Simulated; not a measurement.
# Charge state 0 of Y_Zn in ZnS (F-43m), part 2 of 2

How does the lattice of ZnS (F-43m) respond to Y_Zn at charge 0, and which states lie at the filling edge? The model is a cell of 54 host atoms with 1 Zn taken out and 1 Y put in.

Plane-wave PAW DFT, r2SCAN; relaxation and single points of a defect supercell.

So far: Set-up; Geometry, r2SCAN.

## Step 3: Single point on the relaxed structure

Level of this step: plane-wave PAW DFT, r2SCAN; single point of a neutral defect supercell on the structure relaxed with r2SCAN; PAW set soft_1.

Defect states can disperse in a cell of this size, so the energy is taken again at a 2×2×2 shifted mesh, on the relaxed structure. This run also reports how far each state near the gap is spread, and the spin density at the nuclei.

The sampling is now a 2×2×2 shifted mesh.

Contents of q0_M1.point/input.yaml:

```yaml
crystal:
  checkpoint: "../q0_M1.relax.run"
  host: checkpoint
basis:
  ecutwfc: 500
  xc_grid: 2
hamiltonian:
  xc: r2scan
  pseudopotentials: { kind: paw, paw: { folder: soft_1 } }
kpoints:
  mp_grid: { grid: [2, 2, 2], shift: [0.5, 0.5, 0.5] }
magnetization:
  spin_polarized: true
  initial_magnetization: 1
  spin_locking: { lock_magnetization: hard }
scf:
  occupations: { method: fermi_dirac, width: 0.01 }
  max_iter: 60
output:
  forces: true
  eigenvalues: true
  charged_corrections:
    epsilon: 6.09
    static_epsilon: 9.21
    defect_position: [0.666667, 0.333333, 0.666667]
  eigenstates: { localisation: true }
  populations: true
  efg: {}
checkpoint:
  read: "../q0_M1.relax.run"
  write: "../q0_M1.point.run"
  compress: false
  write_wavefunctions: false
  write_every: 100000
```

Run with:

```
dft run input.yaml --threads 4 --pin off --max-ram 15073MiB --backend cpu --events-out ev --progress --plain --runs-dir out
```

Numbers of over 12 decimals in the logs are rounded to 6 here.

What it wrote:

```text
[...]
crystal.checkpoint: the structure is that of <dir>, a `relax` run, at its step 6: its result, under r2scan at a charge of 0 e; 54 atoms read, 0 with a starting moment; crystal.structure_sha256 for this input is
Y: output.efg is read without spin–orbit coupling, which moves field gradients at and beside such atoms by some per cent and up to a factor of two; PAW files take it under magnetization.noncollinear and magnetization.spin_orbit
[...]
Crystal: 54 atoms, lattice volume = 1057.178 Å³
Basis set: ecut = 500 eV, 26813 PW (Γ), exchange–correlation on 180×180×180 points (8 copies of the dense FFT grid, shifted against one another)
Bands: 297, of which v1, the nominal top of the filled ones, is band 243 counted from 1 (242 counted from 0)
Symmetry: 1 space group operations
[...]
k-points: 4 of 8 (time reversal used)
[...]
Stability of the state it starts from, as read at its close in the collinear treatment: not read, because the mixer in use, unlike msr1, does not test its closes by its own steps (another_mixer); its run was given moments
Starting moments: Σ|m| = 1 μB on 54 of 54 sites; this step starts from the density that it was given
[...]
SCF iter   1: F=—  HF=-114837.198417 eV  |F-HF|=—  |Δ(HF+E_count)|=         —  Δρ=3.50e-3 (↑3.50e-3 ↓1.01e-3)  dr2=7.70e-1  dr2_τ=6.77e-3  dr2_m=2.69e-2  M=1.000 μB ∫|m|=1.079 μB  β_m=1.20  ethr=1.58e-4  ⟨swp⟩=10.4  Hψ=17372  notcnv=0  defer=32
[...]
spin=Collinear: Kerker preconditioning applied to the charge; magnetization (m = ρ↑ − ρ↓) channel mixes plain (no charge-response kernel on spin).
SCF iter   2: F=—  HF=-114837.223053 eV  |F-HF|=—  |Δ(HF+E_count)|=   2.46e-2  Δρ=1.97e-3 (↑1.97e-3 ↓1.69e-3)  dr2=7.06e-1  dr2_τ=3.81e-4  dr2_m=1.23e-3  M=1.000 μB ∫|m|=1.048 μB  β_m=1.20  ethr=1.58e-4  ⟨swp⟩=3.1  Hψ=4774  notcnv=0  defer=351  κ⁻¹=1.0e0(r=1)
[...]
SCF iter  18: F=-114837.108531 eV  HF=-114837.108531 eV  |F-HF|=2.94e-9  |Δ(HF+E_count)|=   8.85e-9  Δρ=5.45e-7 (↑5.45e-7 ↓5.23e-7)  dr2=7.63e-9  dr2_τ=7.76e-11  dr2_m=2.56e-10  M=1.000 μB ∫|m|=1.020 μB  ethr=8.12e-12  ⟨swp⟩=3.0  Hψ=6288  notcnv=0
SCF 1 converged in 18 iterations: F = -114837.108531 eV  dr2 = 7.63e-9
[...]
this state was not tested for a lower state beside it, because the mixer in use, unlike msr1, does not test its closes by its own steps (another_mixer; see scf.mixing.algorithm and scf.lower_state_search)
SCF converged after 18 iterations
Magnetization: 1.0000 μB (243.0000 up, 242.0000 down)
Absolute magnetization: 1.0257 μB (∫|ρ↑−ρ↓|, with the PAW one-centre terms)
[...]
Per-site moments (μB) at R_I (Å): [(0.00332399, 0.960802), (0.00433881, 0.949282), (0.00320127, 0.957541), [... 51 left out ...]
Free energy (F): -114837.108531 eV
[...]
Internal energy: -114837.108255 eV  (E = F + TS)
E sigma→0 (E₀):  -114837.108393 eV
Entropy (-TS):   -0.000276 eV (-0.005 meV/atom)
Fermi energy:    9.126189 (↑ 9.368801, ↓ 7.307347) eV
[...]
--- Forces (eV/Å), atoms counted from 1 ---
  atom   1  Zn     0.02279890     0.00208311     0.02869942
  atom   2  S     -0.04076801     0.01935332    -0.04208816
  [... 19 atoms left out ...]
  atom  22  S     -0.18585404    -0.18577816    -0.19057565
  [... 1 atom left out ...]
  atom  24  S      0.16670235     0.16481964    -0.14223831
  atom  25  Zn    -0.06220316     0.06705948     0.13501062
  [... 2 atoms left out ...]
  atom  28  S      0.16480148    -0.14460868     0.16491861
  atom  29  Zn    -0.04941619     0.12413957     0.11914223
  [... 7 atoms left out ...]
  atom  37  Zn     0.06207782    -0.06241766     0.13319369
  [... 2 atoms left out ...]
  atom  40  S     -0.14234648     0.16365529     0.16379676
  atom  41  Zn     0.12549599    -0.04914832     0.12250080
  [... 3 atoms left out ...]
  atom  45  Zn     0.11858116     0.12176826    -0.04723752
  [... 1 atom left out ...]
  atom  47  Y     -0.03695347    -0.03506301    -0.03639350
  [... 7 atoms left out ...]
  max |Σ_I F_I| component: 4.95e-4 eV/Å
--- PAW observables at the nuclei: V_zz in 10²¹ V/m², potentials from the cell's mean, atoms counted from 1 ---
  [... 42 lines on atoms farther from the defect left out ...]
  atom  22  S  V_zz =    -6.179593   η = 0.0009   by run symmetry: allowed
            electrostatic potential = -1633.208163 V   contact ρ = 19865.709934 e/Å³   contact ρ_s (e/Å³): all electrons +0.241107, valence +0.241791
  [... 2 lines on atoms farther from the defect left out ...]
  atom  24  S  V_zz =    -6.956445   η = 0.0453   by run symmetry: allowed
[...]
atom  25  Zn V_zz =    +1.994752   η = 0.6668   by run symmetry: allowed
[...]
atom  28  S  V_zz =    -6.959734   η = 0.0461   by run symmetry: allowed
[...]
atom  29  Zn V_zz =    +1.685954   η = 0.7116   by run symmetry: allowed
[...]
atom  37  Zn V_zz =    +1.968244   η = 0.6843   by run symmetry: allowed
[...]
atom  40  S  V_zz =    -6.964690   η = 0.0475   by run symmetry: allowed
[...]
atom  41  Zn V_zz =    +1.714252   η = 0.7149   by run symmetry: allowed
[...]
atom  45  Zn V_zz =    +1.672838   η = 0.7251   by run symmetry: allowed
[...]
atom  47  Y  V_zz =    +2.230562   η = 0.0121   by run symmetry: allowed
[...]
--- Band table (eV; the first three rows and the last of 8) ---
[...]
[... further k-points left out ...]
--- Löwdin populations: 54 sites ---
  site symbol       q [e]    m [muB]
     0     Zn     10.6789     0.0075
     1      S      7.1243     0.0028
  [... 19 atoms left out ...]
    21      S      6.9404     0.0081
  [... 1 atom left out ...]
    23      S      6.9422     0.0080
    24     Zn     10.6708     0.0060
  [... 2 atoms left out ...]
    27      S      6.9421     0.0080
    28     Zn     10.6725     0.0072
  [... 7 atoms left out ...]
    36     Zn     10.6708     0.0060
  [... 2 atoms left out ...]
    39      S      6.9423     0.0080
    40     Zn     10.6726     0.0072
  [... 3 atoms left out ...]
    44     Zn     10.6725     0.0072
  [... 1 atom left out ...]
    46      Y     10.3622     0.2600
  [... 7 atoms left out ...]
  spilling = 0.011098 (of n_electrons = 485.000000)
```

Wall time 9.9 min (4 threads of Intel Xeon Platinum 8259CL at 2.50GHz (Skylake/Cascade Lake), shared host); peak memory 8.2 GiB.

Under r2SCAN at a 2×2×2 shifted mesh the largest force component on this structure is 0.19 eV/Å, so it isn't at rest in these settings.

From eigenstates.tsv, first k-point; energies on the run's zero. The participation number counts the atoms that a state is spread over, of 54; bands count from 0.

```
spin  band  energy (eV)  occupation  participation  largest share on  share
down   236        5.098        1.00           34.3               S16   0.05
down   237        5.202        1.00           44.4               S14   0.04
down   238        5.277        1.00           41.0               S20   0.04
down   239        5.277        1.00           41.0                S4   0.04
down   240        5.665        1.00           39.9               S18   0.04
down   241        5.665        1.00           39.8               S50   0.04
down   242        8.943        0.00           52.2               Zn7   0.02
down   243        9.493        0.00            4.6               Y47   0.45
down   244        9.493        0.00            4.6               Y47   0.45
down   245        9.561        0.00           27.2               Y47   0.13
down   246        9.765        0.00           45.2               Y47   0.06
  up   237        5.188        1.00           44.3               S14   0.04
  up   238        5.268        1.00           41.0               S20   0.04
  up   239        5.268        1.00           41.0                S4   0.04
  up   240        5.656        1.00           39.7               S18   0.04
  up   241        5.657        1.00           39.7               S50   0.04
  up   242        8.900        1.00           52.4               Zn7   0.02
  up   243        9.425        0.00            4.4               Y47   0.46
  up   244        9.426        0.00            4.4               Y47   0.46
  up   245        9.476        0.00           18.5               Y47   0.19
  up   246        9.663        0.00           11.8               Y47   0.26
  up   247        9.664        0.00           11.9               Y47   0.26
```

Valence electrons by atom (Löwdin), nearest atoms first, with the excess over far atoms of the same element, which can also hold differences between inequivalent host sites (the log counts sites from 0):

```
atom  distance from the centre (Å)  electrons  excess
 Y47                          0.09     10.362       -
 S22                          2.48      6.940  -0.187
 S24                          2.58      6.942  -0.186
 S28                          2.59      6.942  -0.186
 S40                          2.59      6.942  -0.185
Zn29                          3.86     10.672  -0.007
Zn41                          3.86     10.673  -0.007
Zn45                          3.87     10.673  -0.007
```

The largest moments in the atoms' spheres: Y47 0.08, S22 0.01, S46 0.01, S42 0.01, S30 0.01, Zn13 0.01 μB.

Isotropic hyperfine couplings from the contact spin densities (Fermi contact term with core polarisation, no dipolar part), the largest:

```
atom  isotope  distance from the centre (Å)  contact spin density (e/Å³)  A (MHz)
Zn13     67Zn                          6.60                        0.725     30.1
 S44      33S                          4.48                        0.513     26.1
 S12      33S                          4.47                        0.512     26.0
 S54      33S                          4.47                        0.511     26.0
 S46      33S                          4.47                        0.509     25.9
 S42      33S                          4.46                        0.508     25.9
 S30      33S                          4.46                        0.508     25.8
Zn17     67Zn                          6.59                        0.573     23.8
 Zn7     67Zn                          6.59                        0.573     23.8
Zn49     67Zn                          6.59                        0.572     23.7
```

From the caveats of place-levels on the r2SCAN run of this state at a 2×2×2 shifted mesh, each cut to its opening words:

- charge 0 (1 μB): a band-filling correction moves a carrier to the host's band edge, which changes its energy by -0.514 eV
- charge 0 (1 μB): its moments are held at its close (magnetization.spin_locking), by a field of 0.183 eV a Bohr magneton, and its energy and levels are of the state that this [...]
- charge 0 (1 μB): flagged: stability check not made

## Step 4: What came out

| Property | Result |
| --- | --- |
| charge | 0 |
| total moment | 1.00 μB, locked in the input |
| energy gained in the first finished relaxation of this state as set up | 1.90 eV, from the randomly displaced start |
| largest displacement from the ideal sites | 0.25 Å |
| neighbours of Y47 | S 2.56, S 2.56, S 2.56, S 2.57, Zn 3.83, Zn 3.83, Zn 3.83 Å |
| move of Y47 off its site | 0.09 Å |
| states at the filling edge | highest filled above lowest empty |

In words: At charge 0 the cell relaxes by 1.90 eV from its start (a figure that depends in part on that start) in its first finished relaxation; after the last one (r2SCAN) atoms stand up to 0.25 Å from the ideal sites. place-levels (r2SCAN) holds charge 0 at 1 μB, and puts (+1/0) at 2.70 eV (with band filling) and (0/−1) at 2.70 eV (with band filling) above the valence top, with a gap of 2.70 eV. The energy fell by 1.900 eV from the randomly displaced start; against the sites as typed, S40 ends farthest off, by 0.25 Å, once the mean shift is taken out. Under r2SCAN at a 2×2×2 shifted mesh, the highest filled level lies above the lowest empty one, over k-points or spin channels, under a smearing of 0.01 eV. Under r2SCAN at a 2×2×2 shifted mesh, the place-levels run that reads this state adds a band-filling term of -0.51 eV, which it does where it finds carriers beyond a band edge of the host. Under r2SCAN the spin or a carrier reads as spread out; as far as it is, those hyperfine couplings shrink as the cell grows and aren't those of a centre alone. What this leaves open: r2SCAN makes the gap too small and tends to spread out bound carriers; force components of up to 0.19 eV/Å remain in a run at the final settings.

[Logs are printed without paths, hosts, clocks, repeated set-up lines and the standing remarks that a program may print on its own settings, such as how far it seeks lower states.]

[Hosts, paths, dates, database ids (printed as entryN), source tags and the programs' standing remarks are cut or masked in the printed files.]

[A defect's name tells the site on which it was built; relaxed atoms can leave that site.]

[For some hosts the program warned that the k-mesh of the response run may be too coarse for force constants and the static dielectric constant; such warnings are not shown here.]
